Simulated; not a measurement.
# KNi2S2: parallel and opposed starts, part 3 of 3

Does KNi2S2 prefer parallel or opposed moments?

Plane-wave spin-polarised DFT; first run at PBE with U = 6 eV on Ni d; each input names its own settings.

So far, largest site moment (μB): step 3 (run 2 (antiferro +−)) 0.986; step 6 (start 5: antiferro q=(1/2,1/2,1/2) +−−+) 0.986; step 7 (start 6: antiferro q=(0,1/2,0) +−+−) 1.04; step 8 (start 7: antiferro q=(0,0,1/2) +−+−) 0.971; step 9 (run 8 (antiferro q=(0,0,1/2) +−−+)) 0.971.

## 10. Run 9 (antiferro q=(1/2,1/2,1/2) +−−+)

Level of this step: PBE with U = 6 eV on Ni d; plane-wave spin-polarised DFT, collinear, PAW, self-consistent single point; PAW set soft_1.

An open shell under U can end in several orbital states, so this order is run again from the occupation matrices of the lowest run so far.

input.yaml reads:

```yaml
crystal:
  lattice:
    - [-3.791, 3.791, 12.829]
    - [0.0, 0.0, 12.829]
    - [0.0, 3.791, 0.0]
  atoms:
    - { symbol: K, position: [0.0, 0.0, 0.0] }
    - { symbol: K, position: [0.5, 0.0, 0.0] }
    - { symbol: Ni, position: [0.0, 0.25, 0.5], spin: 2.0 }
    - { symbol: Ni, position: [0.5, 0.25, 0.5], spin: -2.0 }
    - { symbol: Ni, position: [0.5, 0.75, 0.5], spin: -2.0 }
    - { symbol: Ni, position: [0.0, 0.75, 0.5], spin: 2.0 }
    - { symbol: S, position: [0.0, 0.36, 0.0] }
    - { symbol: S, position: [0.5, 0.36, 0.0] }
    - { symbol: S, position: [0.0, 0.64, 0.0] }
    - { symbol: S, position: [0.5, 0.64, 0.0] }
magnetization:
  spin_polarized: true
kpoints:
  mp_grid: { grid: [4, 8, 8] }
hamiltonian:
  xc: pbe
  hubbard:
    occupation_matrices:
      a1_more:
        matrix:
          - [0.9874, -0.0002, 0.0, 0.0001, 0.0]
          - [-0.0002, 0.9869, 0.0, -0.0044, 0.0]
          - [0.0, 0.0, 0.966, 0.0, -0.0012]
          - [0.0001, -0.0044, 0.0, 0.982, 0.0]
          - [0.0, 0.0, -0.0012, 0.0, 0.9839]
      a1_less:
        matrix:
          - [0.9764, -0.0229, 0.0, -0.0017, 0.0]
          - [-0.0229, 0.2811, 0.0009, 0.3486, -0.0008]
          - [0.0, 0.0009, 0.891, -0.0006, -0.0272]
          - [-0.0017, 0.3486, -0.0006, 0.7537, 0.0004]
          - [0.0, -0.0008, -0.0272, 0.0004, 0.9679]
      a2_more:
        matrix:
          - [0.9874, -0.0002, 0.0, 0.0001, 0.0]
          - [-0.0002, 0.9869, 0.0, -0.0044, 0.0]
          - [0.0, 0.0, 0.966, 0.0, -0.0012]
          - [0.0001, -0.0044, 0.0, 0.982, 0.0]
          - [0.0, 0.0, -0.0012, 0.0, 0.9839]
      a2_less:
        matrix:
          - [0.9764, -0.0229, 0.0, -0.0017, 0.0]
          - [-0.0229, 0.2811, 0.0009, 0.3486, -0.0008]
          - [0.0, 0.0009, 0.891, -0.0006, -0.0272]
          - [-0.0017, 0.3486, -0.0006, 0.7537, 0.0004]
          - [0.0, -0.0008, -0.0272, 0.0004, 0.9679]
    sites:
      - { site: 2, l: d, u_eff: 6.0, starting_ns: [{ spin: up, occupation_matrix: a1_more }, { spin: down, occupation_matrix: a1_less }] }
      - { site: 3, l: d, u_eff: 6.0, starting_ns: [{ spin: up, occupation_matrix: a1_less }, { spin: down, occupation_matrix: a1_more }] }
      - { site: 4, l: d, u_eff: 6.0, starting_ns: [{ spin: up, occupation_matrix: a2_less }, { spin: down, occupation_matrix: a2_more }] }
      - { site: 5, l: d, u_eff: 6.0, starting_ns: [{ spin: up, occupation_matrix: a2_more }, { spin: down, occupation_matrix: a2_less }] }
    projectors: ortho-atomic
  pseudopotentials: { kind: paw, paw: { folder: soft_1 } }
scf:
  occupations: { method: fermi_dirac, width: 0.05 }
  lower_state_search: "off"
checkpoint:
  write: ground.run
  compress: false
  write_wavefunctions: false
  write_every: 100000
```

Command:

```
$ dft run input.yaml --threads 4 --pin off --max-ram 8192MiB --backend cpu --events-out ev --progress --plain --runs-dir out
```

Numbers of over 12 decimals in the logs are rounded to 6 here.

What it wrote:

```text
[...]
Crystal: 10 atoms, lattice volume = 184.374 Å³
Basis set: ecut = 420 eV, 3603 PW (Γ)
Bands: 74, of which v1, the nominal top of the filled ones, is band 57 counted from 1 (56 counted from 0)
Symmetry: 2 space group operations
k-points: 132 of 256
[...]
Starting moments: Σ|m| = 8 μB on 4 of 10 sites
[...]
Free energy (F): -30040.273604 eV
[...]
Internal energy: -30040.233616 eV  (E = F + TS)
E sigma→0 (E₀):  -30040.253610 eV
Entropy (-TS):   -0.039989 eV (-3.999 meV/atom)
Fermi energy:    8.294749 eV
[...]
--- Specified on-site occupations, and those of the state reported ---
  electrons in the specified blocks: 35.1052 specified, 35.1036 found
[...]
Occupation matrices written to <dir>
[key lines of the parts left out:]
SCF converged after 25 iterations
Magnetization: 0.0000 μB (57.0000 up, 57.0000 down)
```

Run time: 55 s. Hardware: 4 threads of Intel Xeon Platinum 8559C (Emerald Rapids), shared host; peak memory 2.7 GiB.

The run ends antiferromagnetic, with moments up to 0.986 μB.

It ends on the same state as the earlier run of this order.

## 11. Order 10, typed as antiferro +−

The same order again, its shells started from the orbital state of the lowest run.

input.yaml reads:

```yaml
crystal:
  lattice:
    - [-1.8955, 1.8955, 6.4145]
    - [1.8955, -1.8955, 6.4145]
    - [1.8955, 1.8955, -6.4145]
  atoms:
    - { symbol: K, position: [0.0, 0.0, 0.0] }
    - { symbol: Ni, position: [0.75, 0.25, 0.5], spin: 2.0 }
    - { symbol: Ni, position: [0.25, 0.75, 0.5], spin: -2.0 }
    - { symbol: S, position: [0.36, 0.36, 0.0] }
    - { symbol: S, position: [0.64, 0.64, 0.0] }
magnetization:
  spin_polarized: true
kpoints:
  mp_grid: { grid: [8, 8, 8] }
hamiltonian:
  xc: pbe
  hubbard:
    occupation_matrices:
      a1_more:
        matrix:
          - [0.9874, -0.0002, 0.0, 0.0001, 0.0]
          - [-0.0002, 0.9869, 0.0, -0.0044, 0.0]
          - [0.0, 0.0, 0.966, 0.0, -0.0012]
          - [0.0001, -0.0044, 0.0, 0.982, 0.0]
          - [0.0, 0.0, -0.0012, 0.0, 0.9839]
      a1_less:
        matrix:
          - [0.9764, -0.0229, 0.0, -0.0017, 0.0]
          - [-0.0229, 0.2811, 0.0009, 0.3486, -0.0008]
          - [0.0, 0.0009, 0.891, -0.0006, -0.0272]
          - [-0.0017, 0.3486, -0.0006, 0.7537, 0.0004]
          - [0.0, -0.0008, -0.0272, 0.0004, 0.9679]
      a2_more:
        matrix:
          - [0.9874, -0.0002, 0.0, 0.0001, 0.0]
          - [-0.0002, 0.9869, 0.0, -0.0044, 0.0]
          - [0.0, 0.0, 0.966, 0.0, -0.0012]
          - [0.0001, -0.0044, 0.0, 0.982, 0.0]
          - [0.0, 0.0, -0.0012, 0.0, 0.9839]
      a2_less:
        matrix:
          - [0.9764, -0.0229, 0.0, -0.0017, 0.0]
          - [-0.0229, 0.2811, 0.0009, 0.3486, -0.0008]
          - [0.0, 0.0009, 0.891, -0.0006, -0.0272]
          - [-0.0017, 0.3486, -0.0006, 0.7537, 0.0004]
          - [0.0, -0.0008, -0.0272, 0.0004, 0.9679]
    sites:
      - { site: 1, l: d, u_eff: 6.0, starting_ns: [{ spin: up, occupation_matrix: a1_more }, { spin: down, occupation_matrix: a1_less }] }
      - { site: 2, l: d, u_eff: 6.0, starting_ns: [{ spin: up, occupation_matrix: a2_less }, { spin: down, occupation_matrix: a2_more }] }
    projectors: ortho-atomic
  pseudopotentials: { kind: paw, paw: { folder: soft_1 } }
scf:
  occupations: { method: fermi_dirac, width: 0.05 }
  lower_state_search: "off"
checkpoint:
  write: ground.run
  compress: false
  write_wavefunctions: false
  write_every: 100000
```

What it wrote:

```text
[...]
Crystal: 5 atoms, lattice volume = 92.187 Å³
Basis set: ecut = 420 eV, 1817 PW (Γ), FFT grids on a1+a3, a2+a3, a3
Bands: 37, of which v1, the nominal top of the filled ones, is band 29 counted from 1 (28 counted from 0)
Symmetry: 1 space group operations
k-points: 260 of 512 (time reversal used)
[...]
Free energy (F): -15020.134308 eV
[...]
Internal energy: -15020.114711 eV  (E = F + TS)
E sigma→0 (E₀):  -15020.124509 eV
Entropy (-TS):   -0.019597 eV (-3.919 meV/atom)
Fermi energy:    8.291251 eV
[...]
--- Specified on-site occupations, and those of the state reported ---
  electrons in the specified blocks: 17.5526 specified, 17.5504 found
[...]
Occupation matrices written to <dir>
[key lines of the parts left out:]
SCF converged after 20 iterations
Magnetization: -0.0000 μB (28.5000 up, 28.5000 down)
```

The job ended after 55 s (4 threads; peak memory 1.6 GiB; 3.5 min of CPU time).

The run ends antiferromagnetic, with moments up to 0.986 μB.

It ends on the same state as the earlier run of this order.

## 12. The states side by side

Lowest of the starts tried; no proof of the ground state. Ranking, by row:

| typed order | final state | order kept | energy over the lowest (meV an atom) | energy (meV a magnetic atom) | largest moment (μB) | net moment (μB a cell) | atoms |
| --- | --- | --- | --- | --- | --- | --- | --- |
| antiferro q=(0,1/2,0) +-+- | antiferromagnetic | yes | 0 | 0 | 1.035 | 0 | 10 |
| antiferro q=(0,0,1/2) +-+- | antiferromagnetic | yes | 8.389 | 20.97 | 0.971 | 0 | 10 |
| antiferro q=(0,0,1/2) +--+ | antiferromagnetic | yes | 8.531 | 21.33 | 0.971 | 0 | 10 |
| antiferro q=(1/2,1/2,1/2) +--+ | antiferromagnetic | yes | 10.25 | 25.64 | 0.986 | 0 | 10 |
| antiferro +- | antiferromagnetic | yes | 10.75 | 26.88 | 0.986 | 0 | 5 |

## 13. Results

```json
{
  "lowest state found": "antiferromagnetic (typed antiferro q=(0,1/2,0) +−+−)",
  "largest site moment in that state": "1.04 μB",
  "net moment a cell in that state": "0 μB",
  "next state": "antiferromagnetic, 21.0 meV a magnetic atom higher"
}
```

Of the runs that finished, the antiferromagnetic state from the start «antiferro q=(0,1/2,0) +−+−» lies lowest, with moments up to 1.04 μB, 21 meV a magnetic atom below the next, another antiferromagnetic state. Not in the ranking, since the run did not finish: «ferro ++».

**Limits.** Only free energies at a smearing of 0.05 eV are compared; with states at the Fermi level the differences shift at zero width. Only 5 distinct end states were reached, which is no proof of the ground state: further patterns and wavevectors are not in the ranking. The cell is a database entry; whether it is the phase that this substance takes at low temperature was not checked, so the results belong to this structure alone. The program's own search for lower states was off in the run that this rests on. This state has no gap, for one spin at least. Whether the real crystal is a metal was not checked: correlation or a distortion that this level or cell lacks can open a gap in such compounds, and a U can create order in a metal.

[Logs and program files are shortened in this print: banners, set-up blocks, solver, clock and traceback lines can be left out without a mark of their own.]

[Logs are printed without paths, hosts, clocks, repeated set-up lines and the standing remarks that a program may print on its own settings, such as how far it seeks lower states.]

[Hosts, paths, dates, database ids (printed as entryN), source tags and the programs' standing remarks are cut or masked in the printed files.]

[Where a cell is said to come from a database of computed structures, the database is the Materials Project.]
